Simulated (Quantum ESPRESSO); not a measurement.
# LiH (Fm-3m): functionals and potentials for phonons, part 3 of 6

Wanted: the same phonon run on LiH (Fm-3m) at several levels.

Quantum ESPRESSO 7.5; DFT LDA, scalar-relativistic, plane waves, PseudoDojo norm-conserving pseudopotentials.

So far, mean static dielectric tensor (ions relaxed, fixed cell): step 6 (zone-centre analysis) 14.4.

The database entry behind the starting cell differs from later determinations by our own check (the deuteride, about 0.2 % short), so it need not match the best structure at ambient conditions.

**10. Zone-centre response, PBE, PseudoDojo NC**

Level of this step: DFT PBE, scalar-relativistic, plane waves, PseudoDojo norm-conserving pseudopotentials (Quantum ESPRESSO).

It starts from a fresh copy of the ground state of step 9.

File ph.in:

```
phonons
 &inputph
    prefix='x',
    outdir='./tmp',
    fildyn='g.dyn',
    tr2_ph=1.0d-18,
    epsil=.true.,
 /
0.000000000000 0.000000000000 0.000000000000
```

On the command line:

```
$ OMP_NUM_THREADS=1 mpirun -n 4 ph.x -nk 4 -in ph.in > ph.out
```

What it wrote:

```text
[banners, grids, parts of the stress and lines that vanish by symmetry left out]
[banner, memory and clock lines left out]
Program PHONON v.7.5

[...]
Exchange-correlation= PBE
                           (   1   4   3   4   0   0   0)
[...]
kinetic-energy cut-off    =      74.0000  Ry
     charge density cut-off    =     296.0000  Ry
     convergence threshold     =      1.0E-18
[...]
Exchange-correlation= PBE
                           (   1   4   3   4   0   0   0)
[...]
q = (   0.0000000   0.0000000   0.0000000 )
     49 Sym.Ops. (with q -> -q+G )
     G cutoff =  214.9272  (   9377 G-vectors)     FFT grid: ( 30, 30, 30)
     number of k points=    72
[...]
Mode symmetry, O_h (m-3m)  point group:
[...]
Dielectric constant
[...]
End of electric fields calculation
          Dielectric constant in cartesian axis
          (       4.387066060      -0.000000000      -0.000000000 )
[...]
Ey  (       -0.00000        1.02045        0.00000 )
      Ez  (       -0.00000        0.00000        1.02045 )
           atom    2  H     Mean Z*:       -1.02054
      Ex  (       -1.02054        0.00000       -0.00000 )
      Ey  (        0.00000       -1.02054       -0.00000 )
      Ez  (        0.00000       -0.00000       -1.02054 )
          Effective charges Sum: Mean:       -0.00010
[...]
Effective charges (d Force / dE) in cartesian axis with asr applied:
           atom    1  Li    Mean Z*:        1.02049
[...]
atom    2  H     Mean Z*:       -1.02049
[...]
q = (    0.000000000   0.000000000   0.000000000 )
[...]
freq (    1) =       0.177004 [THz] =       5.904228 [cm-1]
     freq (    2) =       0.177004 [THz] =       5.904228 [cm-1]
     freq (    3) =       0.177004 [THz] =       5.904228 [cm-1]
     freq (    4) =      17.534073 [THz] =     584.873727 [cm-1]
     freq (    5) =      17.534073 [THz] =     584.873727 [cm-1]
     freq (    6) =      17.534073 [THz] =     584.873727 [cm-1]
[...]
Mode symmetry, O_h (m-3m)  point group:
     freq (   1-   3) =          5.9  [cm-1]   --> T_1u G_15  G_4- I
     freq (   4-   6) =        584.9  [cm-1]   --> T_1u G_15  G_4- I
```

The job ended after 12 s (4 MPI ranks of Arm Neoverse V2, shared host; 46 s of CPU time).

Numbers from this step:

* miss of the charge sum rule: 9.00e-5 e
* largest acoustic frequency at the zone centre before the sum rule: 5.9 cm⁻¹
* highest optical zone-centre mode (no LO-TO term): 584.9 cm⁻¹
* lowest optical zone-centre mode: 584.9 cm⁻¹
* mean high-frequency dielectric constant: 4.387
* largest Born charge in size (third of the trace): 1.020 e

Born charge (rows field, columns displacement), before the sum rule (e), principal values of the symmetric part by kind of site:

| atom | atoms with these values | low | middle | high | mean |
| --- | --- | --- | --- | --- | --- |
| Li1 | 1 | 1.02 | 1.02 | 1.02 | 1.02 |
| H2 | 1 | -1.02 | -1.02 | -1.02 | -1.02 |

In full for H2:

```
-1.02  0.00  0.00
 0.00 -1.02  0.00
 0.00  0.00 -1.02
```

The acoustic modes at Γ come out as far as 5.9 cm⁻¹ from zero, where they should vanish, a small numerical error; the Born charges miss their sum rule by 9.0e-5 e, which is good.

**11. Modes with the sum rule, PBE, PseudoDojo NC**

File dynmat.in:

```
 &input
    fildyn='g.dyn',
    asr='simple',
    fileig='dynmat.eig',
    lperm=.true.,
 /
```

On the command line:

```
$ dynmat.x -in dynmat.in > dynmat.out
```

What it wrote:

```text
[banners, grids, parts of the stress and lines that vanish by symmetry left out]
[banner, memory and clock lines left out]
Program DYNMAT v.7.5

     Reading Dynamical Matrix from file g.dyn
     ...Force constants read
     ...epsilon and Z* read
     A direction for q was not specified:TO-LO splitting will be absent

     Polarizability (A^3 units)
     multiply by 0.469699 for Clausius-Mossotti correction
         4.334523    0.000000   -0.000000
        -0.000000    4.334523   -0.000000
[...]
IR activities are in (D/A)^2/amu units

# mode   [cm-1]    [THz]      IR
    1     -0.00   -0.0000    0.0000
    2      0.00    0.0000    0.0000
    3      0.00    0.0000    0.0000
    4    584.82   17.5324   27.2978
    5    584.82   17.5324   27.2978
    6    584.82   17.5324   27.2978

Electronic dielectric permittivity tensor (relative, adimensional)
[...]
... with zone-center polar mode contributions
[...]
0.000000   14.972561    0.000000
         0.000000    0.000000   14.972561
```

Elapsed: 0.45 s, on 1 thread.

Numbers from this step:

```yaml
highest_optical_zone_centre_mode_no_lo_to_term: 584.8 cm⁻¹
lowest_optical_zone_centre_mode: 584.8 cm⁻¹
mean_static_dielectric_constant: 14.97
```

Unit eigenvectors of the mass-weighted matrix after the sum rule; no LO-TO term. Modes at Γ, with each element's share of the kinetic energy:

| mode | frequency (cm⁻¹) | symmetry | Li % | H % |
| --- | --- | --- | --- | --- |
| 1 | 0.0 | acoustic | 87 | 13 |
| 2 | 0.0 | acoustic | 87 | 13 |
| 3 | 0.0 | acoustic | 87 | 13 |
| 4 | 584.8 | T1u | 13 | 87 |
| 5 | 584.8 | T1u | 13 | 87 |
| 6 | 584.8 | T1u | 13 | 87 |

With PBE and PseudoDojo NC the highest optical mode lies at 585 cm⁻¹, -9.7 % from the first level, in a cell 7.7 % larger.

**12. A frozen mode, PBE, PseudoDojo NC**

The atoms are moved along one mode, by 0.015 Å at most in any Cartesian component, and the restoring forces give its frequency without the response code: a check of the response kernel of this functional.

File frozen.in:

```
 &control
    calculation='scf',
    prefix='x',
    outdir='./tmp',
    pseudo_dir='./pseudo',
    tprnfor=.true.,
 /
 &system
    ibrav=0,
    nat=2,
    ntyp=2,
    ecutwfc=74.0,
    occupations='fixed',
    nbnd=4,
 /
 &electrons
    conv_thr=1.0d-11,
    mixing_beta=0.7,
    electron_maxstep=100,
 /
ATOMIC_SPECIES
 Li      6.9400  Li.upf
 H       1.0080  H.upf
CELL_PARAMETERS angstrom
    -2.003391476    0.000000000    2.003391476
     0.000000000    2.003391476    2.003391476
    -2.003391476    2.003391476    0.000000000
ATOMIC_POSITIONS crystal
 Li     0.001087495  -0.001087495   0.000000000
 H      0.492512697   0.507487303   0.500000000
K_POINTS automatic
 12 12 12 0 0 0
```

On the command line:

```
$ OMP_NUM_THREADS=1 mpirun -n 4 pw.x -nk 4 -in frozen.in > frozen.out
```

What it wrote:

```text
[banner, memory and clock lines left out]
Program PWSCF v.7.5

     Message from routine setup:
     using ibrav=0 with symmetry is DISCOURAGED, use correct ibrav instead

     G-vector sticks info

     bravais-lattice index     =            0
     lattice parameter (alat)  =       5.3540  a.u.
     unit-cell volume          =     108.5236 (a.u.)^3
     number of atoms/cell      =            2
     number of atomic types    =            2
     number of electrons       =         4.00
     number of Kohn-Sham states=            4
     kinetic-energy cutoff     =      74.0000  Ry
     charge density cutoff     =     296.0000  Ry
     scf convergence threshold =      1.0E-11
     mixing beta               =       0.7000
     number of iterations used =            8  plain     mixing
     Exchange-correlation= PBE
                           (   1   4   3   4   0   0   0)

     celldm(1)=   5.354016  celldm(2)=   0.000000  celldm(3)=   0.000000
     celldm(4)=   0.000000  celldm(5)=   0.000000  celldm(6)=   0.000000

     crystal axes: (cart. coord. in units of alat)
               a(1) = (  -0.707107   0.000000   0.707107 )
               a(2) = (   0.000000   0.707107   0.707107 )
               a(3) = (  -0.707107   0.707107   0.000000 )

     reciprocal axes: (cart. coord. in units 2 pi/alat)
               b(1) = ( -0.707107 -0.707107  0.707107 )
               b(2) = (  0.707107  0.707107  0.707107 )
               b(3) = ( -0.707107  0.707107 -0.707107 )

     PseudoPot. # 1 for Li read from file:
     ./pseudo/Li.upf
     Pseudo is Norm-conserving, Zval =  3.0
     Using radial grid of 1944 points,  4 beta functions with:
                l(1) =   0
                l(2) =   0
                l(3) =   1
                l(4) =   1

     PseudoPot. # 2 for H  read from file:
     ./pseudo/H.upf
     Pseudo is Norm-conserving, Zval =  1.0
     Using radial grid of 1166 points,  3 beta functions with:
                l(1) =   0
                l(2) =   0
                l(3) =   1

     atomic species   valence    mass     pseudopotential
     Li                3.00     6.94000     Li( 1.00)
     H                 1.00     1.00800     H ( 1.00)

      4 Sym. Ops. (no inversion) found

   Cartesian axes

     site n.     atom                  positions (alat units)
         1        Li     tau(   1) = (  -0.0007690  -0.0007690   0.0000000  )
         2        H      tau(   2) = (  -0.7018125   0.7124011   0.7071068  )

     number of k points=   280

     Number of k-points >= 100: set verbosity='high' to print them.

     Dense  grid:     9377 G-vectors     FFT dimensions: (  30,  30,  30)

     Initial potential from superposition of free atoms

     starting charge       3.9954, renormalised to       4.0000
     Starting wfcs are    3 randomized atomic wfcs +    1 random wfcs

     per-process dynamical memory:    14.7 Mb

     Self-consistent Calculation

     iteration #  1     ecut=    74.00 Ry     beta= 0.70
     Davidson diagonalization with overlap
     ethr =  1.00E-02,  avg # of iterations =  5.2

     total energy              =     -15.63121842 Ry
     estimated scf accuracy    <       0.05145626 Ry

     iteration #  2     ecut=    74.00 Ry     beta= 0.70
     Davidson diagonalization with overlap
     ethr =  1.29E-03,  avg # of iterations =  1.4

     total energy              =     -15.63589757 Ry
     estimated scf accuracy    <       0.00021718 Ry

     iteration #  3     ecut=    74.00 Ry     beta= 0.70
     Davidson diagonalization with overlap
     ethr =  5.43E-06,  avg # of iterations =  3.8

     total energy              =     -15.63597521 Ry
     estimated scf accuracy    <       0.00001193 Ry

     iteration #  4     ecut=    74.00 Ry     beta= 0.70
     Davidson diagonalization with overlap
     ethr =  2.98E-07,  avg # of iterations =  2.0

     total energy              =     -15.63597773 Ry
     estimated scf accuracy    <       0.00000016 Ry

     iteration #  5     ecut=    74.00 Ry     beta= 0.70
     Davidson diagonalization with overlap
     ethr =  4.10E-09,  avg # of iterations =  2.0

     total energy              =     -15.63597776 Ry
     estimated scf accuracy    <          4.2E-09 Ry

     iteration #  6     ecut=    74.00 Ry     beta= 0.70
     Davidson diagonalization with overlap
     ethr =  1.04E-10,  avg # of iterations =  2.0

     total energy              =     -15.63597776 Ry
     estimated scf accuracy    <          3.8E-11 Ry

     iteration #  7     ecut=    74.00 Ry     beta= 0.70
     Davidson diagonalization with overlap
     ethr =  9.42E-13,  avg # of iterations =  1.8

     End of self-consistent calculation

     Number of k-points >= 100: set verbosity='high' to print the bands.

     highest occupied, lowest unoccupied level (ev):     0.6448    3.6328

!    total energy              =     -15.63597776 Ry
     estimated scf accuracy    <          4.1E-12 Ry

     The total energy is the sum of the following terms:
     one-electron contribution =      -7.84543170 Ry
     hartree contribution      =       3.24769418 Ry
     xc contribution           =      -4.11971266 Ry
     ewald contribution        =      -6.91852757 Ry

     convergence has been achieved in   7 iterations

     Forces acting on atoms (cartesian axes, Ry/au):

     atom    1 type  1   force =     0.00074051    0.00074051    0.00000000
     atom    2 type  2   force =    -0.00074051   -0.00074051   -0.00000000

     Total force =     0.001481     Total SCF correction =     0.000000

     XML data file, charge density, pseudopotentials, collected wavefunctions
```

The job ended after 3.6 s (4 MPI ranks; 14 s of CPU time).

This step gave:

```yaml
frequency_from_the_forces: 585.2 cm⁻¹
frequency_from_linear_response: 584.8 cm⁻¹
```

The forces give 585.2 cm⁻¹ against 584.8 cm⁻¹ from linear response after the sum rule.

**13. Relaxation, PBE+D3(BJ), GBRV ultrasoft**

The potential files change with the level, under the same file names as before.

This step: DFT PBE+D3(BJ), scalar-relativistic, plane waves, GBRV ultrasoft pseudopotentials (Quantum ESPRESSO 7.5).

File relax.in:

```
 &control
    calculation='vc-relax',
    prefix='x',
    outdir='./tmp',
    pseudo_dir='./pseudo',
    tprnfor=.true.,
    tstress=.true.,
    forc_conv_thr=2.0d-05,
    etot_conv_thr=1.0d-07,
    nstep=40,
 /
 &system
    ibrav=0,
    nat=2,
    ntyp=2,
    ecutwfc=54,
    ecutrho=324.0,
    occupations='fixed',
    nbnd=4,
    vdw_corr='grimme-d3',
    dftd3_version=4,
    dftd3_threebody=.false.,
 /
 &electrons
    conv_thr=1.0d-11,
    mixing_beta=0.7,
    electron_maxstep=100,
 /
 &ions
 /
 &cell
    press_conv_thr=0.2,
 /
ATOMIC_SPECIES
 Li      6.9400  Li.upf
 H       1.0080  H.upf
CELL_PARAMETERS angstrom
    -1.954659371    0.000000000    1.954659371
     0.000000000    1.954659371    1.954659371
    -1.954659371    1.954659371    0.000000000
ATOMIC_POSITIONS crystal
 Li     0.000000000   0.000000000   0.000000000
 H      0.500000000   0.500000000   0.500000000
K_POINTS automatic
 12 12 12 0 0 0
```

On the command line:

```
$ OMP_NUM_THREADS=1 mpirun -n 4 pw.x -nk 4 -in relax.in > relax.out
```

What it wrote:

```text
[banners, grids, parts of the stress and lines that vanish by symmetry left out]
[banner, memory and clock lines left out]
Program PWSCF v.7.5

[...]
kinetic-energy cutoff     =      54.0000  Ry
     charge density cutoff     =     324.0000  Ry
     scf convergence threshold =      1.0E-11
[...]
energy convergence thresh.=      1.0E-07
     force convergence thresh. =      2.0E-05
     press convergence thresh. =      2.0E-01
     Exchange-correlation=  SLA  PW   PBX  PBC
                           (   1   4   3   4   0   0   0)
[...]
48 Sym. Ops., with inversion, found
[...]
number of k points=    72
[...]
End of self-consistent calculation
[...]
highest occupied, lowest unoccupied level (ev):     1.0392    3.9636
!    total energy              =     -15.72538010 Ry
[...]
convergence has been achieved in   9 iterations
[...]
charge density cutoff     =     324.0000  Ry
     scf convergence threshold =      1.0E-13
[...]
press convergence thresh. =      2.0E-01
     Exchange-correlation=  SLA  PW   PBX  PBC
                           (   1   4   3   4   0   0   0)
[...]
48 Sym. Ops., with inversion, found
[...]
number of k points=    72
[...]
c_bands:  1 eigenvalues not converged
[...]
End of self-consistent calculation
[...]
highest occupied, lowest unoccupied level (ev):     1.1767    4.0796
!    total energy              =     -15.72545829 Ry
[...]
convergence has been achieved in   9 iterations
[...]
atom    1 type  1   force =    -0.00000000    0.00000000   -0.00000000
     atom    2 type  2   force =    -0.00000000   -0.00000000   -0.00000000
     Total force =     0.000000     Total SCF correction =     0.000000
[...]
total   stress  (Ry/bohr**3)                   (kbar)     P=        0.00
[...]
XML data file, charge density, pseudopotentials, collected wavefunctions
```

Wall time 4.3 s (4 MPI ranks); 17 s of CPU time.

The steps of the relaxation:

| step | energy less that of the first step (eV) | largest force (eV/Å) | pressure (GPa) | volume (Å³) |
| --- | --- | --- | --- | --- |
| 1 | 0.0000 | 0.0000 | -0.95 | 14.94 |
| 2 | -0.0004 | 0.0000 | -0.76 | 14.86 |
| 3 | -0.0008 | 0.0000 | -0.48 | 14.76 |
| 4 | -0.0011 | 0.0000 | -0.04 | 14.60 |
| 5 | -0.0011 | 0.0000 | 0.00 | 14.58 |
| 6 | -0.0011 | 0.0000 | 0.00 | 14.58 |
| 7 | -0.0011 | 0.0000 | 0.00 | 14.58 |

| conventional cell, symmetrised | before | after | change |
| --- | --- | --- | --- |
| a (Å) | 3.909 | 3.878 | -0.8 % |
| b (Å) | 3.909 | 3.878 | -0.8 % |
| c (Å) | 3.909 | 3.878 | -0.8 % |
| volume (Å³/atom) | 7.47 | 7.29 | -2.4 % |

The relaxed structure:

```xyz
2
Lattice="-1.9390 0.0000 1.9390 0.0000 1.9390 1.9390 -1.9390 1.9390 0.0000" Properties=species:S:1:pos:R:3 pbc="T T T"
Li    0.0000    0.0000    0.0000
H    -1.9390    1.9390    1.9390
```

This step gave:

```yaml
volume_per_atom: 7.291 Å³
pressure: 0 GPa
gap_on_the_k_mesh: 2.903 eV
```

The volume changes by -2.4 % from the cell with which this run began.

**14. Self-consistent run for the response, PBE+D3(BJ), GBRV ultrasoft**

File scf.in:

```
 &control
    calculation='scf',
    prefix='x',
    outdir='./tmp',
    pseudo_dir='./pseudo',
    tprnfor=.true.,
    tstress=.true.,
 /
 &system
    ibrav=0,
    nat=2,
    ntyp=2,
    ecutwfc=45.0,
    ecutrho=270.0,
    occupations='fixed',
    nbnd=4,
    vdw_corr='grimme-d3',
    dftd3_version=4,
    dftd3_threebody=.false.,
 /
 &electrons
    conv_thr=1.0d-12,
    mixing_beta=0.7,
    electron_maxstep=100,
 /
ATOMIC_SPECIES
 Li      6.9400  Li.upf
 H       1.0080  H.upf
CELL_PARAMETERS angstrom
    -1.939049992    0.000000000    1.939049992
     0.000000000    1.939049992    1.939049992
    -1.939049992    1.939049992    0.000000000
ATOMIC_POSITIONS crystal
 Li     0.000000000   0.000000000   0.000000000
 H      0.500000000   0.500000000   0.500000000
K_POINTS automatic
 12 12 12 0 0 0
```

On the command line:

```
$ OMP_NUM_THREADS=1 mpirun -n 4 pw.x -nk 4 -in scf.in > scf.out
```

What it wrote:

```text
[banners, grids, parts of the stress and lines that vanish by symmetry left out]
[banner, memory and clock lines left out]
Program PWSCF v.7.5

[...]
kinetic-energy cutoff     =      45.0000  Ry
     charge density cutoff     =     270.0000  Ry
     scf convergence threshold =      1.0E-12
[...]
Exchange-correlation=  SLA  PW   PBX  PBC
                           (   1   4   3   4   0   0   0)
[...]
48 Sym. Ops., with inversion, found
[...]
number of k points=    72
[...]
End of self-consistent calculation
[...]
highest occupied, lowest unoccupied level (ev):     1.1768    4.0796
!    total energy              =     -15.72545107 Ry
[...]
convergence has been achieved in   9 iterations
[...]
atom    1 type  1   force =     0.00000000    0.00000000    0.00000000
     atom    2 type  2   force =     0.00000000    0.00000000    0.00000000
     Total force =     0.000000     Total SCF correction =     0.000000
[...]
total   stress  (Ry/bohr**3)                   (kbar)     P=       -0.04
[...]
XML data file, charge density, pseudopotentials, collected wavefunctions
```

Elapsed: 1.3 s, on 4 MPI ranks; 4.9 s of CPU time.

Numbers from this step:

| Property | Result |
| --- | --- |
| pressure | -0.004 GPa |

[end of part 3 of 6]

[Host names and launcher messages were left out of these logs when they were recorded.]

[Logs are printed without paths, hosts, clocks, repeated set-up lines and the standing remarks that a program may print on its own settings, such as how far it seeks lower states.]

[Hosts, paths, dates, database ids (printed as entryN), source tags and the programs' standing remarks are cut or masked in the printed files.]
